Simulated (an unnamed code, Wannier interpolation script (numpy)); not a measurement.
# SnP: Hall response under strain, part 2 of 2

Aim: follow the Hall conductivities of SnP as the cell is strained.

unnamed code; PBE, plane waves, spinors with spin–orbit coupling; Wannier interpolation.

So far. Step 3 (Wannier functions): The run wrote the overlaps, projections and energies for the next step. Step 5 (Self-consistent run, the unnamed code): The run, held to time reversal, converged; its Fermi energy lies at 10.29 eV on this program's zero.

## 8. The state with spin–orbit coupling, the unnamed code

Level of this step: PBE plane-wave DFT on spinors with spin-orbit coupling, PAW potentials (unnamed code).

The cell is changed (volume strain +0.060, counted from the unstrained cell), and the chain is run anew.

The cell differs from the one that the last finished run ended in (a 4.083 → 4.107 Å, b 4.083 → 4.107 Å, c 4.083 → 4.107 Å, α 125.2 → 123.2°, β 125.2 → 123.2°, γ 81.2 → 84.5°).

input.yaml reads:

```yaml
crystal:
  lattice:
    - [-1.95306836, 1.95306836, 3.03997563]
    - [1.95306836, -1.95306836, 3.03997563]
    - [1.95306836, 1.95306836, -3.03997563]
  atoms:
    - { symbol: Sn, position: [0.0, 0.0, 0.0] }
    - { symbol: P, position: [0.428, 0.428, 0.0] }
kpoints:
  mp_grid: { grid: [8, 8, 8] }
  band_path:
    path:
      - [0.0, 0.0, 0.0]
      - [0.0, 0.0, 0.5]
      - [0.25, 0.25, 0.25]
      - [0.0, 0.5, 0.0]
      - [0.0, 0.0, 0.0]
      - [0.5, 0.5, -0.5]
    npoints: 15
scf:
  occupations: { method: fermi_dirac, width: 0.05 }
  n_extra_bands: 9
  max_iter: 120
hamiltonian:
  xc: pbe
magnetization:
  noncollinear: true
  spin_orbit: true
output:
  write_bands: true
  eigenvalues: true
checkpoint:
  write: ck
```

Run with:

```
dft run input.yaml --threads 2 --pin off --max-ram 5120MiB --backend cpu --events-out ev --progress --plain --runs-dir out
```

Numbers of over 12 decimals in the logs are rounded to 6 here.

Output:

```text
[...]
Crystal: 2 atoms, lattice volume = 46.384 Å³
Basis set: ecut = 420 eV, 927 PW (Γ)
Bands: 28, of which v1, the nominal top of the filled ones, is band 19 counted from 1 (18 counted from 0)
Symmetry: 8 space group operations + 8 with time reversal
[...]
k-points: 59 of 512 (time reversal used)
Projection manifold: j_resolved (fully-relativistic pseudo-atomic orbitals)
[...]
k-point 0: bands = [... 15 lower, 7.7444, 7.9145, 7.9145, 8.1743, 8.1743, 13.1186, 13.1186, 13.7316, ... 5 higher]
  k-point 1: bands = [... 15 lower, 7.3686, 7.7001, 7.7413, 9.8314, 9.8500, 12.3798, 12.5130, 13.0667, ... 5 higher]
  k-point 2: bands = [... 15 lower, 6.4831, 6.7111, 6.7824, 8.9219, 9.0053, 12.1154, 12.1249, 13.0292, ... 5 higher]
  k-point 58: bands = [... 15 lower, 5.8768, 6.1340, 6.1340, 6.2864, 6.2864, 12.1764, 12.1764, 16.5098, ... 5 higher]
[key lines of the parts left out:]
SCF converged after 8 iterations
Magnetization: |M| = 0.0000 μB,  M = (+0.0000, +0.0000, +0.0000) μB
Free energy (F): -6782.059541 eV
Fermi energy:    9.302137 eV
```

Wall time 12 s (2 threads of Arm Neoverse V2, shared host); peak memory 0.49 GiB.

Numbers from this step:

* Fermi energy: 9.302 eV

The run, held to time reversal, converged; its Fermi energy lies at 9.30 eV on this program's zero.

## 9. The Wannier set

The Wannier step is made anew for this run.

Trial orbitals: Sn 5s, Sn 5p, P 3s and P 3p (16 spinor functions). The windows are counted from the Fermi energy of the run before: outer to 13.2 eV above it, frozen to 2.3 eV.

input.yaml, the sections that differ from step 8:

```yaml
kpoints:
  mp_grid: { grid: [8, 8, 8] }
checkpoint:
  read: ck
output:
  wannier:
    kmesh: [5, 5, 5]
    projections:
      - { species: Sn, l: s, shell: 5 }
      - { species: Sn, l: p, shell: 5 }
      - { species: P, l: s, shell: 3 }
      - { species: P, l: p, shell: 3 }
    seedname: w
    disentanglement: { window: [-3.68, 22.5], frozen_window: [-3.68, 11.57] }
# crystal, scf, hamiltonian, magnetization: as in step 8
```

Output:

```text
[...]
Crystal: 2 atoms, lattice volume = 46.384 Å³
Basis set: ecut = 420 eV, 927 PW (Γ)
Bands: 28, of which v1, the nominal top of the filled ones, is band 19 counted from 1 (18 counted from 0)
Symmetry: 8 space group operations + 8 with time reversal
[...]
k-points: 59 of 512 (time reversal used)
Projection manifold: j_resolved (fully-relativistic pseudo-atomic orbitals)
[...]
k-point 0: bands = [... 15 lower, 7.7444, 7.9144, 7.9144, 8.1743, 8.1743, 13.1186, 13.1186, 13.7316, ... 5 higher]
  k-point 1: bands = [... 15 lower, 7.3686, 7.7001, 7.7413, 9.8314, 9.8500, 12.3798, 12.5130, 13.0667, ... 5 higher]
  k-point 2: bands = [... 15 lower, 6.4831, 6.7111, 6.7824, 8.9219, 9.0053, 12.1154, 12.1249, 13.0291, ... 5 higher]
  k-point 58: bands = [... 15 lower, 5.8768, 6.1340, 6.1340, 6.2864, 6.2864, 12.1763, 12.1763, 16.5098, ... 5 higher]
[key lines of the parts left out:]
SCF converged after 3 iterations
Magnetization: |M| = 0.0000 μB,  M = (+0.0000, +0.0000, +0.0000) μB
Free energy (F): -6782.059541 eV
Fermi energy:    9.302135 eV
```

It took 13 s on 2 threads; peak memory 0.5 GiB.

The run warns that some states missed the solver's threshold; the test on the path below shows whether that reached the model.

The run wrote the overlaps, projections and energies for the next step.

## 10. Berry-phase sums

The script again builds its own model from the overlaps and sums it.

berry.in reads:

```
seed = w
model = projections
fermi_energy = 9.30214
temperature = 300
threads = 2
electrons = 9
meshes = 30 30 30  70 70 70  100 100 100
reduce_mesh = true
outer_window = -3.68 20.92
frozen_window = -3.68 12.19
subspace_iterations = 15
spread_steps = 150
start = atomic
broadening = 0.2
plane = -0.5 -0.0 -0.5  1 0 0  0 0 1
plane_points = 61
node_window = 0.2
node_mesh = 14
bands_file = bands.tsv
path = 0 0 0  0 0 0.5  0.25 0.25 0.25  0 0.5 -0  0 0 0  0.5 0.5 -0.5
check_window = 1.5
```

Run with:

```
python berry.py berry.in
```

Output:

```text
Wannier interpolation of Berry-phase quantities

 bands 40, functions 16, k-points 125 (5 5 5), neighbours 10
 states in the outer window: 20 to 28; frozen: 10 to 14
 subspace: Omega_I = 25.5691 A^2 after 15 iterations; least singular value of the projections 3.54e-01; spread descent 45 steps; share on the trial orbitals 0.9858
 total spread 33.6619 A^2
   n      centre (A)                     spread (A^2)
   1    0.0000    0.0000    0.5988     2.0760
   2    0.0000    0.0000    0.5988     2.0760
   3    0.0000    0.0000   -0.8464     1.8313
   4    0.0000    0.0000   -0.8464     1.8313
   5    0.0000    0.0000    0.1263     3.1500
   6    0.0000    0.0000    0.1263     3.1500
[...]
sums are averaged over 16 operations of the point group (8 with time reversal)
 Fermi level of the model for 9 electrons at 300 K: 9.2025 eV (-100 meV from the typed one)

 bands on the path within 1.5 eV of the Fermi level: miss against the run's own, r.m.s. 18.3 meV, largest 78 meV (382 levels)
 model ready after 7 s

 anomalous Hall conductivity at the Fermi level (S/cm)
   mesh            T = 0: yz          zx          xy    |  T: yz          zx          xy       seconds   points summed
   30   30   30          0.0         0.0         0.0  |         0.0         0.0         0.0       5.0     27000
   70   70   70          0.0         0.0         0.0  |         0.0         0.0         0.0       5.9     30500
  100  100  100          0.0         0.0         0.0  |         0.0         0.0         0.0      14.6     80125
 mesh 30 30 30: spin Hall z:xy x:yz y:zx    -492.6      74.9      59.6; orbital    -934.8    -679.3    -529.6; Nernst   0.000   0.000   0.000
 mesh 70 70 70: spin Hall z:xy x:yz y:zx    -481.2      72.0      59.5; orbital    -935.2    -678.4    -528.8; Nernst   0.000   0.000   0.000
 mesh 100 100 100: spin Hall z:xy x:yz y:zx    -483.4      72.6      59.5; orbital    -935.2    -678.3    -529.0; Nernst   0.000   0.000   0.000
 largest part removed by the averaging on the shifted mesh 30 30 30 (noise of model and mesh): ahc 1, shc 17, ohc 1

 at the Fermi level, T = 300 K: states below 9.000, density of states 0.577 /eV a cell
[...]
plasma energies xx yy zz (eV):    8.329    8.329    3.034
[...]
spin Hall conductivity ((hbar/e) S/cm); rows current, columns field
   x         0.0        0.0        0.0
             0.0        0.0       72.6
             0.0      -59.5        0.0
   y         0.0        0.0      -72.6
             0.0        0.0        0.0
            59.5        0.0        0.0
   z         0.0     -483.4        0.0
           483.4        0.0        0.0
             0.0        0.0        0.0
 orbital (atom-centred) Hall conductivity ((hbar/e) S/cm); rows current, columns field
   x         0.0        0.0        0.0
             0.0        0.0     -678.3
             0.0      529.0        0.0
   y         0.0        0.0      678.3
             0.0        0.0        0.0
          -529.0        0.0        0.0
   z         0.0     -935.2        0.0
           935.2        0.0        0.0
             0.0        0.0        0.0
 Berry curvature dipole D_ab:   0.0000   0.0179   0.0000  -0.0179   0.0000   0.0000   0.0000   0.0000   0.0000

[...]
curvature map on 61 x 61 points: largest |Omega| x y z (A^2)        4.2        4.2        7.7

 touching points of neighbouring bands within 0.2 eV: 1 found (0 s; the search isn't exhaustive)
    k (fractional)              lower band  E-EF (eV)  Chern number
  -0.1189  -0.1189   0.1189        9      -0.077 line or unresolved

 done after 34 s
```

Run time: 34 s. Hardware: 2 threads; peak memory 0.21 GiB.

Counting electrons on the dense mesh moves the Fermi energy by -100 meV from the typed one; the mesh and smearing of the self-consistent run and the miss of the model all enter. All sums of the script use the moved value.

The model follows the run's bands within 1.5 eV of the Fermi energy to 18 meV r.m.s. and 78 meV at worst, inside the 50 and 400 meV that were set as limits.

On the meshes from coarse to fine the spin Hall component z:xy at 300 K reads -493, -481 and -483 (hbar/e) S/cm. The last step changes it by under 1 %, so at the Fermi energy the sum has settled for this model.

## 11. What came out

```yaml
comparison: none obtained
```

**Reading.** Fewer than two runs gave values that stand (unstrained: the model missed its limits and axial strain +0.040: the model missed its limits), so the series gives no comparison.

[Logs and program files are shortened in this print: banners, set-up blocks, solver, clock and traceback lines can be left out without a mark of their own.]

[Logs are printed without paths, hosts, clocks, repeated set-up lines and the standing remarks that a program may print on its own settings, such as how far it seeks lower states.]

[Hosts, paths, dates, database ids (printed as entryN), source tags and the programs' standing remarks are cut or masked in the printed files.]

[Where a cell is said to come from a database of computed structures, the database is the Materials Project.]

[Lattice constants of own cells that a recipe calls measured were typed without a cited source.]
